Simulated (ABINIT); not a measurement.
# Rb (Im-3m): phonons and their coupling to the electrons, part 2 of 2

Wanted: the coupling constant λ of Rb (Im-3m) at ambient pressure.

ABINIT 10.8.3; DFT PBEsol, scalar-relativistic, plane waves, PseudoDojo norm-conserving pseudopotentials.

So far, electron-phonon coupling constant: step 10 (electron-phonon sums) 0.192. Also logarithmic mean frequency weighted by the coupling (K): step 10 31.6. The relaxed cell has a = 5.575 Å (conventional setting).

The database entry behind the starting cell lists a temperature near 78 K, so it need not match the best structure at ambient conditions.

### 11. Coupling on the Fermi surface

The same sum with Gaussians of 0.14 eV shows how far λ hangs on the way of summing.

Contents of eph.abi:

```
# electron-phonon driver
optdriver 7
eph_task 1
getwfk_filepath "nscfo_WFK"
getddb_filepath "all_DDB"
getdvdb_filepath "all_DVDB"
ddb_ngqpt 4 4 4
eph_intmeth 1
eph_fsmear 0.005
eph_fsewin 0.15
symdynmat 0
dipdip 0
dipquad 0
quadquad 0
ph_ngqpt 12 12 12
ph_nqshift 1
ph_qshift 0.0 0.0 0.0
ph_intmeth 1
ph_smear 3.0 meV
ph_ndivsm 8
ph_nqpath 6
ph_qpath 
    0.0 0.0 0.0
    0.5 -0.5 0.5
    0.0 0.0 0.5
    0.0 0.0 0.0
    0.25 0.25 0.25
    0.5 -0.5 0.5
prtphdos 0

# basis, mesh and filling
ecut 19.0
ngkpt 16 16 16
nshiftk 1
shiftk 0.0 0.0 0.0
istwfk *1
occopt 7
tsmear 0.01
nband 10
nstep 100
diemac 1000000.0
prtebands 0
prtgsr 0

# cell and atoms
acell 9.123179014 9.123179014 9.123179014
rprim 
    -0.5773502692 0.5773502692 0.5773502692
    0.5773502692 -0.5773502692 0.5773502692
    0.5773502692 0.5773502692 -0.5773502692
ntypat 1
znucl 37
natom 1
typat 1
xred 
    0.0 0.0 0.0
pp_dirpath "./pseudo"
pseudos "Rb.upf"
```

Launch:

```bash
OMP_NUM_THREADS=1 mpirun -n 4 abinit eph.abi > eph.log
```

The job ended after 60 s (4 MPI ranks of AMD EPYC 9R45, shared host).

Numbers from this step:

```
electron-phonon coupling constant                   : 0.1954
logarithmic mean frequency weighted by the coupling : 30.9 K
```

Couplings of single modes at the solved wavevectors; frequencies and widths converted from Hartree. Mode couplings:

| q (fractions) | mode | frequency (cm⁻¹) | lambda | linewidth (GHz) |
| --- | --- | --- | --- | --- |
| 0.25 0 0 | 1 | 6.9 | 0.1722 | 0.09 |
| 0.25 0 0 | 2 | 21.8 | 0.0281 | 0.14 |
| 0.25 0 0 | 3 | 34.1 | 0.1364 | 1.69 |
| 0.5 0 0 | 1 | 9.5 | 0.2699 | 0.26 |
| 0.5 0 0 | 2 | 30.9 | 0.0317 | 0.32 |
| 0.5 0 0 | 3 | 49.2 | 0.0821 | 2.11 |
| 0.25 0.25 0 | 1 | 18.7 | 0.0705 | 0.26 |
| 0.25 0.25 0 | 2 | 34.4 | 0.0285 | 0.36 |
| 0.25 0.25 0 | 3 | 45 | 0.0596 | 1.28 |
| 0.25 0.25 0.25 | 1 | 36.8 | 0.0498 | 0.71 |
| 0.25 0.25 0.25 | 2 | 36.8 | 0.0498 | 0.71 |
| 0.25 0.25 0.25 | 3 | 36.8 | 0.0498 | 0.71 |
| -0.25 0.25 0.25 | 1 | 31.5 | 0.0245 | 0.26 |
| -0.25 0.25 0.25 | 2 | 31.5 | 0.0245 | 0.26 |
| -0.25 0.25 0.25 | 3 | 34.4 | 0.114 | 1.43 |
| 0.5 0.5 0.25 | 1 | 31.7 | 0.0275 | 0.29 |
| 0.5 0.5 0.25 | 2 | 39.1 | 0.0149 | 0.24 |
| 0.5 0.5 0.25 | 3 | 47.4 | 0.0429 | 1.02 |
| 0.5 0.5 0.5 | 1 | 45.9 | 0.0173 | 0.39 |
| 0.5 0.5 0.5 | 2 | 45.9 | 0.0173 | 0.39 |
| 0.5 0.5 0.5 | 3 | 45.9 | 0.0173 | 0.39 |

ω_log is not in the output file: it is worked out here from the mode couplings with the weights of the stars. The run also writes an interpolated α²F; it is smeared by 3 meV, which distorts soft spectra, and is not used here.

λ sums to 0.20 on the q mesh, where the acoustic modes at Γ count as zero, against 0.19 by tetrahedra; the strongest single coupling, 0.27, is that of mode 1 at q = (0.5 0 0).

### 12. Electron-phonon sums

The same sum with Gaussians of 0.27 eV shows how far λ hangs on the way of summing.

eph.abi, as its differences from that of step 11:

```diff
@@ -8,3 +8,3 @@
 eph_intmeth 1
-eph_fsmear 0.005
+eph_fsmear 0.01
 eph_fsewin 0.15
```

Elapsed: 57 s, on 4 MPI ranks.

Numbers from this step:

- electron-phonon coupling constant: 0.1851
- logarithmic mean frequency weighted by the coupling: 30.1 K

Couplings of single modes at the solved wavevectors; frequencies and widths converted from Hartree. Mode couplings:

| q (fractions) | mode | frequency (cm⁻¹) | lambda | linewidth (GHz) |
| --- | --- | --- | --- | --- |
| 0.25 0 0 | 1 | 6.9 | 0.2083 | 0.1 |
| 0.25 0 0 | 2 | 21.8 | 0.0318 | 0.16 |
| 0.25 0 0 | 3 | 34.1 | 0.1181 | 1.46 |
| 0.5 0 0 | 1 | 9.5 | 0.2075 | 0.2 |
| 0.5 0 0 | 2 | 30.9 | 0.0222 | 0.23 |
| 0.5 0 0 | 3 | 49.2 | 0.0715 | 1.84 |
| 0.25 0.25 0 | 1 | 18.7 | 0.0539 | 0.2 |
| 0.25 0.25 0 | 2 | 34.4 | 0.0278 | 0.35 |
| 0.25 0.25 0 | 3 | 45 | 0.0627 | 1.35 |
| 0.25 0.25 0.25 | 1 | 36.8 | 0.0455 | 0.65 |
| 0.25 0.25 0.25 | 2 | 36.8 | 0.0455 | 0.65 |
| 0.25 0.25 0.25 | 3 | 36.8 | 0.0455 | 0.65 |
| -0.25 0.25 0.25 | 1 | 31.5 | 0.024 | 0.25 |
| -0.25 0.25 0.25 | 2 | 31.5 | 0.024 | 0.25 |
| -0.25 0.25 0.25 | 3 | 34.4 | 0.1068 | 1.34 |
| 0.5 0.5 0.25 | 1 | 31.7 | 0.0284 | 0.3 |
| 0.5 0.5 0.25 | 2 | 39.1 | 0.0169 | 0.27 |
| 0.5 0.5 0.25 | 3 | 47.4 | 0.0406 | 0.96 |
| 0.5 0.5 0.5 | 1 | 45.9 | 0.0148 | 0.33 |
| 0.5 0.5 0.5 | 2 | 45.9 | 0.0148 | 0.33 |
| 0.5 0.5 0.5 | 3 | 45.9 | 0.0148 | 0.33 |

ω_log is not in the output file: it is worked out here from the mode couplings with the weights of the stars. The run also writes an interpolated α²F; it is smeared by 3 meV, which distorts soft spectra, and is not used here.

λ sums to 0.19 on the q mesh, where the acoustic modes at Γ count as zero, against 0.19 by tetrahedra; the strongest single coupling, 0.21, is that of mode 1 at q = (0.25 0 0).

### 13. The ways of summing compared

On a dense enough mesh, tetrahedra and narrow Gaussians give the same coupling.

λ by way of summing:

| Fermi-surface sums | lambda (q mesh) | ω_log (K) | CPU time (s) |
| --- | --- | --- | --- |
| tetrahedra | 0.192 | 31.6 | 117.7 |
| Gaussian 0.005 Ha | 0.1954 | 30.9 | 239.7 |
| Gaussian 0.01 Ha | 0.1851 | 30.1 | 227 |

An estimate of Tc was made after this but is left out, as negligible.

On the q mesh λ spans 0.19 to 0.20, so the totals agree within 6 %; the q mesh is not tested by this.

### 14. Summary of results

```
space group after relaxation                                       : Im-3m
volume per atom                                                    : 86.6 Å³
q mesh                                                             : 4×4×4
lowest mode on the q mesh (acoustic ones at the zone centre apart) : 6.84 cm⁻¹
zero-point energy per atom                                         : 5.88 meV
heat capacity at 300 K                                             : 24.9 J/(mol atoms K)
vibrational entropy at 300 K                                       : 74.1 J/(mol atoms K)
electron-phonon coupling constant                                  : 0.192
logarithmic mean frequency weighted by the coupling                : 31.6 K
density of states at the Fermi level                               : 0.908 states/eV/cell
imaginary modes on the q mesh                                      : none
```

The electron-phonon coupling of Rb (Im-3m) is weak, λ = 0.19 with ω_log = 32 K; the meshes were not tested. Rb (Im-3m) is dynamically stable on the 4×4×4 mesh; its spectrum reaches 49 cm⁻¹. These are harmonic frequencies at zero temperature: anharmonic shifts and linewidths and thermal expansion are left out. In a metal the frequencies hang on the k mesh and the smearing, most of all near Kohn anomalies.

[Host names and launcher messages were left out of these logs when they were recorded.]

[Logs are printed without paths, hosts, clocks, repeated set-up lines and the standing remarks that a program may print on its own settings, such as how far it seeks lower states.]

[Hosts, paths, dates, database ids (printed as entryN), source tags and the programs' standing remarks are cut or masked in the printed files.]
